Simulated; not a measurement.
# RbBr (Fm-3m): the gap up the ladder of methods, part 2 of 2

Aim: the gap of RbBr (Fm-3m) at several levels of theory on one structure, with the time that each takes.

Density functionals, hybrids and G0W0, plane waves, PAW. Known limits of the many-body steps: finite bands, screening cutoff and k mesh; no spin-orbit coupling in G0W0.

So far. Step 7 (PBE0 on the 4×4×4 mesh): Over mesh and listed points the gap is 6.237 eV, direct, at k = Γ. PBE0 against HSE06: 6.237 − 5.521 = +0.716 eV, with the same mesh, files and cutoff, and both edges at the same k points. Step 8 (DDH-PBE0 on the 4×4×4 mesh): Over mesh and listed points the gap is 7.331 eV, direct, at k = Γ. DDH-PBE0 against PBE0: 7.331 − 6.237 = +1.094 eV, with the same mesh, files and cutoff, and both edges at the same k points.

The database entry behind the starting cell differs from later determinations by our own check (about 0.5 % short), so it need not match the best structure at ambient conditions.

In doubt: masses and optical values from hybrid runs of this build are listed as unsure (steps 10, 11), which bears on the screening that GW takes from such a start.

### Step 9. G0W0@PBE, 4×4×4 mesh, 516 empty bands, screening to 200 eV, PAW set soft_1 files

G0W0 replaces the xc potential by a self-energy built once from the orbitals of the start. Levels are corrected in the window of bands that the input names, at points of the mesh.

This step: G0W0 on PBE, plane waves, PAW; PAW set soft_1.

Input file input.yaml:

```yaml
crystal:
  lattice:
    - [0.0, 3.427, 3.427]
    - [3.427, 0.0, 3.427]
    - [3.427, 3.427, 0.0]
  atoms:
    - { symbol: Rb, position: [0.0, 0.0, 0.0] }
    - { symbol: Br, position: [0.5, 0.5, 0.5] }
kpoints:
  mp_grid: { grid: [4, 4, 4] }
hamiltonian:
  xc: pbe
  pseudopotentials: { kind: paw, paw: { folder: soft_1 } }
scf:
  occupations: { method: fixed }
gw:
  n_empty_bands: 516
  ecut_chi: 200.0
  qp_bands: [v2, c2]
  qp_kpoints: band_edges
  screening: { model: contour_deformation }
```

Launch:

```console
> dft run input.yaml --threads 24 --pin off --max-ram 82944MiB --backend cuda --events-out ev --progress --plain --runs-dir out --devices 1 --max-vram 78GiB
```

Numbers of over 12 decimals in the logs are rounded to 6 here.

Log:

```text
GPUs: using 1 of 1 available (devices: 1).
[...]
GPU FFT provider: cuFFT
GPU libraries: cuBLAS 13.8.1, cuFFT 12.4.0, cuSOLVER 12.3.2
[...]
Crystal: 2 atoms, lattice volume = 80.496 Å³
Basis set: ecut = 420 eV, 1591 PW (Γ)
Bands: 12, of which v1, the nominal top of the filled ones, is band 8 counted from 1 (7 counted from 0)
Symmetry: 48 space group operations
[...]
k-points: 8 of 64
[...]
1    10      8.3956    -3.8680    -3.1965    -7.8106  0.8509     9.1473     9.1416  root
[...]
7     7      0.8994   -18.8953     1.9476   -14.8662  0.8017    -1.2486    -1.1822  root
     7     8      0.8994   -18.8953     1.9476   -14.8662  0.8017    -1.2486    -1.1822  root
     7     9      8.3289    -3.9026    -3.1730    -7.7698  0.8501     9.0282     9.0232  root
     7    10      8.3289    -3.9026    -3.1730    -7.7698  0.8501     9.0282     9.0232  root
[key lines of the parts left out:]
SCF converged after 7 iterations
Free energy (F): -6054.084361 eV
Fermi energy:    1.246185 eV
```

The job ended after 4.9 s (1 × NVIDIA GB200 (shared by 2 runs) with 24 threads of Arm Neoverse V2, shared host; peak memory 1.8 GiB).

Numbers from this step:

```
bands summed                                    : 524
RPA ε∞ on this mesh (eigenvalues)               : 2.358, 2.358, 2.358
plane waves in the screening matrix             : 531
G0W0 gap over the corrected points              : 6.906 eV
k of the valence top                            : 0, 0, 0
k of the conduction bottom                      : 0, 0, 0
starting gap on the mesh                        : 4.364 eV
Z at the valence top                            : 0.8018
Z at the conduction bottom                      : 0.8622
least direct G0W0 gap over the corrected points : 6.906 eV
```

Over all 8 irreducible mesh points the G0W0 gap is 6.906 eV, direct, at k = Γ. The PBE gap of this run on the mesh is 4.364 eV. The two states that bound the G0W0 gap lie that far apart at the start, so the correction of the gap is 6.906 − 4.364 = +2.542 eV.

### Step 10. G0W0@HSE06, 4×4×4 mesh, 240 empty bands, screening to 120 eV, PAW set soft_1 files

This step: G0W0 on HSE06, plane waves, PAW; PAW set soft_1.

Changes to input.yaml since step 9:

```diff
@@ -11,3 +11,3 @@
 hamiltonian:
-  xc: pbe
+  xc: hse06
   pseudopotentials: { kind: paw, paw: { folder: soft_1 } }
@@ -16,4 +16,4 @@
 gw:
-  n_empty_bands: 516
-  ecut_chi: 200.0
+  n_empty_bands: 240
+  ecut_chi: 120
   qp_bands: [v2, c2]
```

Log:

```text
GPUs: using 1 of 1 available (devices: 1).
[...]
Crystal: 2 atoms, lattice volume = 80.496 Å³
Basis set: ecut = 420 eV, 1591 PW (Γ)
Bands: 12, of which v1, the nominal top of the filled ones, is band 8 counted from 1 (7 counted from 0)
Symmetry: 48 space group operations
[...]
k-points: 8 of 64
[...]
1     9      7.1913    -4.6528    -2.8437    -8.0312  0.8753     7.7279     7.7261  root
     1    10      8.7435    -3.6312    -2.9095    -7.1886  0.8727     9.3946     9.3915  root
[...]
7     7      0.0199   -18.9565     1.7487   -15.8348  0.8304    -1.3714    -1.3531  root
     7     8      0.0199   -18.9565     1.7487   -15.8348  0.8304    -1.3714    -1.3531  root
     7     9      8.6602    -3.6641    -2.8872    -7.1642  0.8721     9.2760     9.2732  root
     7    10      8.6602    -3.6641    -2.8872    -7.1642  0.8721     9.2760     9.2732  root
[key lines of the parts left out:]
Free energy (F): -6058.583015 eV
Fermi energy:    0.385346 eV
```

Wall time 6.8 s (1 × NVIDIA GB200 (shared by 2 runs) with 24 threads); peak memory 1.2 GiB.

Numbers from this step:

```yaml
bands_summed: 248
rpa_eps_infinity_on_this_mesh_eigenvalues: 2.144, 2.144, 2.144
plane_waves_in_the_screening_matrix: 259
g0w0_gap_over_the_corrected_points: 7.324 eV
k_of_the_valence_top: 0, 0, 0
k_of_the_conduction_bottom: 0, 0, 0
starting_gap_on_the_mesh: 5.521 eV
z_at_the_valence_top: 0.8304
z_at_the_conduction_bottom: 0.8813
least_direct_g0w0_gap_over_the_corrected_points: 7.324 eV
```

Over all 8 irreducible mesh points the G0W0 gap is 7.324 eV, direct, at k = Γ. The HSE06 gap of this run on the mesh is 5.521 eV. The two states that bound the G0W0 gap lie that far apart at the start, so the correction of the gap is 7.324 − 5.521 = +1.803 eV. G0W0@HSE06 against G0W0@PBE with 248 bands (a further run, in the table below): 7.324 − 6.789 = +0.535 eV, with the same mesh, files and cutoffs, and both edges at the same k points.

### Step 11. G0W0@PBE0, 4×4×4 mesh, 240 empty bands, screening to 120 eV, PAW set soft_1 files

This step: G0W0 on PBE0, plane waves, PAW; PAW set soft_1.

Changes to input.yaml since step 10:

```diff
@@ -11,3 +11,3 @@
 hamiltonian:
-  xc: hse06
+  xc: pbe0
   pseudopotentials: { kind: paw, paw: { folder: soft_1 } }
```

Log:

```text
GPUs: using 1 of 1 available (devices: 1).
[...]
Crystal: 2 atoms, lattice volume = 80.496 Å³
Basis set: ecut = 420 eV, 1591 PW (Γ)
Bands: 12, of which v1, the nominal top of the filled ones, is band 8 counted from 1 (7 counted from 0)
Symmetry: 48 space group operations
[...]
k-points: 8 of 64
[...]
1     9      7.5343    -4.6402    -2.7504    -7.6736  0.8835     7.8177     7.8172  root
     1    10      9.1038    -3.6141    -2.8056    -6.8047  0.8812     9.4896     9.4887  root
[...]
7     7     -0.3797   -18.9589     1.6208   -16.2318  0.8417    -1.4957    -1.4859  root
     7     8     -0.3797   -18.9589     1.6208   -16.2318  0.8417    -1.4957    -1.4859  root
     7     9      9.0184    -3.6494    -2.7835    -6.7848  0.8808     9.3710     9.3703  root
     7    10      9.0184    -3.6494    -2.7835    -6.7848  0.8808     9.3710     9.3703  root
[key lines of the parts left out:]
Free energy (F): -6058.335790 eV
Fermi energy:    -0.001849 eV
```

Elapsed: 7.2 s, on 1 × NVIDIA GB200 (shared by 2 runs) with 24 threads; peak memory 1.2 GiB.

Numbers from this step:

```
bands summed                                    : 248
RPA ε∞ on this mesh (eigenvalues)               : 2.077, 2.077, 2.077
plane waves in the screening matrix             : 259
G0W0 gap over the corrected points              : 7.540 eV
k of the valence top                            : 0, 0, 0
k of the conduction bottom                      : 0, 0, 0
starting gap on the mesh                        : 6.237 eV
Z at the valence top                            : 0.8415
Z at the conduction bottom                      : 0.8889
least direct G0W0 gap over the corrected points : 7.540 eV
```

Over all 8 irreducible mesh points the G0W0 gap is 7.540 eV, direct, at k = Γ. The PBE0 gap of this run on the mesh is 6.237 eV. The two states that bound the G0W0 gap lie that far apart at the start, so the correction of the gap is 7.540 − 6.237 = +1.303 eV. G0W0@PBE0 against G0W0@HSE06 with 248 bands: 7.540 − 7.324 = +0.216 eV, with the same mesh, files and cutoffs, and both edges at the same k points.

### Step 12. Gap and time by level

Each gap is the least one over the points named; times are wall times on shared hosts, not benchmarks. A G0W0 time includes the run's own self-consistent start. Runs with listed points see these and the mesh alone, so an edge that moves elsewhere is missed. Rows marked * are further runs, not shown as steps, whose inputs differ from the G0W0 step on the same start in the columns given; solver thresholds can differ too.

```csv
level,mesh,"files, cutoff","bands summed, screening",points,gap (eV),valence top,conduction bottom,least direct gap (eV),time
LDA,6×6×6,"soft_1 PAW, 420 eV",-,mesh and listed points,3.950,Γ,Γ,3.950,1.2 s
PBE,6×6×6,"soft_1 PAW, 420 eV",-,mesh and path,4.364,Γ,Γ,4.364,1.4 s
PBE+SOC,6×6×6,"soft_1 PAW, 420 eV",-,mesh and listed points,4.203,Γ,Γ,4.203,1.1 s
r2SCAN,6×6×6,"soft_1 PAW, 500 eV",-,mesh and listed points,4.969,Γ,Γ,4.969,1.5 s
HSE06,4×4×4,"soft_1 PAW, 420 eV",-,mesh and listed points,5.521,Γ,Γ,5.521,3 s
PBE0,4×4×4,"soft_1 PAW, 420 eV",-,mesh and listed points,6.237,Γ,Γ,6.237,2.5 s
DDH-PBE0,4×4×4,"soft_1 PAW, 420 eV",-,mesh and listed points,7.331,Γ,Γ,7.331,5 s
G0W0@PBE*,4×4×4,"soft_1 PAW, 420 eV","92, 60 eV",all 8 irreducible mesh points,6.539,Γ,Γ,6.539,1.8 s
G0W0@PBE*,4×4×4,"soft_1 PAW, 420 eV","248, 120 eV",all 8 irreducible mesh points,6.789,Γ,Γ,6.789,2 s
G0W0@PBE,4×4×4,"soft_1 PAW, 420 eV","524, 200 eV",all 8 irreducible mesh points,6.906,Γ,Γ,6.906,4.9 s
G0W0@HSE06,4×4×4,"soft_1 PAW, 420 eV","248, 120 eV",all 8 irreducible mesh points,7.324,Γ,Γ,7.324,6.8 s
G0W0@PBE0,4×4×4,"soft_1 PAW, 420 eV","248, 120 eV",all 8 irreducible mesh points,7.540,Γ,Γ,7.540,7.2 s
```

### Step 13. Outcome

```
LDA, over mesh and listed points                                : 3.950 eV
PBE, over mesh and path                                         : 4.364 eV
PBE+SOC, over mesh and listed points                            : 4.203 eV
r2SCAN, over mesh and listed points                             : 4.969 eV
HSE06, over mesh and listed points                              : 5.521 eV
PBE0, over mesh and listed points                               : 6.237 eV
DDH-PBE0, over mesh and listed points                           : 7.331 eV
G0W0@PBE (524 bands, 4×4×4), over all 8 irreducible mesh points : 6.906 eV
G0W0@HSE06, over all 8 irreducible mesh points                  : 7.324 eV
G0W0@PBE0, over all 8 irreducible mesh points                   : 7.540 eV
known limits                                                    : finite bands, screening cutoff and k mesh; no spin-orbit coupling in G0W0
```

In words: The rows run from 3.950 eV (LDA) to 7.540 eV (G0W0@PBE0). They differ in mesh, plane-wave cutoff, bands and screening cutoff of G0W0 and the points over which the gap was sought as well as in level, so only pairs that share these are like for like. PBE against LDA: 4.364 − 3.950 = +0.414 eV, with the same mesh, files and cutoff, and both edges at the same k points. PBE+SOC against PBE: 4.203 − 4.364 = −0.161 eV, with the same mesh, set of files (read in its fully relativistic form for the spin-orbit run) and cutoff, and both edges at the same k points. The spin-orbit run sees mesh and listed points alone, so its gap is an upper bound: the coupling can move an edge off these points, and the change over the zone, its sign included where it is small, is not known. PBE0 against HSE06: 6.237 − 5.521 = +0.716 eV, with the same mesh, files and cutoff, and both edges at the same k points. DDH-PBE0 against PBE0: 7.331 − 6.237 = +1.094 eV, with the same mesh, files and cutoff, and both edges at the same k points. G0W0@HSE06 against G0W0@PBE with 248 bands: 7.324 − 6.789 = +0.535 eV, with the same mesh, files and cutoffs, and both edges at the same k points. G0W0@PBE0 against G0W0@HSE06 with 248 bands: 7.540 − 7.324 = +0.216 eV, with the same mesh, files and cutoffs, and both edges at the same k points. The dielectric-dependent hybrid took 0.393 of exact exchange, against 0.25 in PBE0. G0W0@PBE (524 bands, 4×4×4) moves the gap of its own start on the mesh by 6.906 − 4.364 = +2.542 eV, between the same two levels. Both edges that PBE shows over mesh and path lie at k points where levels were corrected. Levels at other points were not corrected, so a lower G0W0 gap elsewhere in the zone is not ruled out. G0W0@HSE06 moves the gap of its own start on the mesh by 7.324 − 5.521 = +1.803 eV, between the same two levels. Both edges that HSE06 shows over mesh and listed points lie at k points where levels were corrected. Levels at other points were not corrected, so a lower G0W0 gap elsewhere in the zone is not ruled out. G0W0@PBE0 moves the gap of its own start on the mesh by 7.540 − 6.237 = +1.303 eV, between the same two levels. Both edges that PBE0 shows over mesh and listed points lie at k points where levels were corrected. Levels at other points were not corrected, so a lower G0W0 gap elsewhere in the zone is not ruled out. What spin-orbit coupling does to the G0W0 levels was not computed, so no sum with the G0W0 gap is formed. For G0W0@PBE: from 92 bands and 60 eV to 524 bands and 200 eV the gap moves by 6.906 − 6.539 = +0.367 eV (rung by rung 6.539, 6.789, 6.906 eV); bands and screening cutoff rise together, so their parts are not told apart. A line in one over the bands through the two highest rungs gives 6.906 + (6.906 − 6.789) × 248 / (524 − 248) = 7.011 eV, and through the pair below 6.789 + (6.789 − 6.539) × 92 / (248 − 92) = 6.936 eV. The two differ by 0.075 eV, not under the 0.030 eV asked, so the law does not hold well over these rungs and the limit is not known. The other G0W0 rows are shown at one basis each (248 bands), so their distance from the limit is not known here. The G0W0 runs are scalar-relativistic. No pair of G0W0 runs that differ in the mesh alone is shown (4×4×4 is a supercell whose nearest images lie 19 Å apart), so the error from the mesh is not known here. G0W0@PBE runs of this series with other atomic data on the same mesh, not shown as steps, give 6.806 eV (hard PAW, 680 eV, 253 bands, screening to 120 eV; the table's row with the same empty bands and screening cutoff has 6.789 eV); where bands and cutoffs differ too, the part of the files is not isolated.

[Paths, hosts, dates, memory and timing lines, banners, echoed tables and standing remarks are left out of the program output.]

[Logs are printed without paths, hosts, clocks, repeated set-up lines and the standing remarks that a program may print on its own settings, such as how far it seeks lower states.]

[Runs of the session that timed out or met a known fault of the program may be left out.]

[Cells called generated may have been cut or substituted from an entry of the Crystallography Open Database or the Materials Project.]

[Hosts, paths, dates, database ids (printed as entryN), source tags and the programs' standing remarks are cut or masked in the printed files.]

[Where an RPA ε∞ is given, it is that of the G0W0 mesh and is not shown converged in it. Names of k-points follow the symmetry that the program found, which can be lower than the space group named. Band edges on a path are those of the sampled points; other points can move an edge, and change direct to indirect where valleys lie close.]

[Hybrid gaps are those of their k-mesh and are not shown converged in it.]
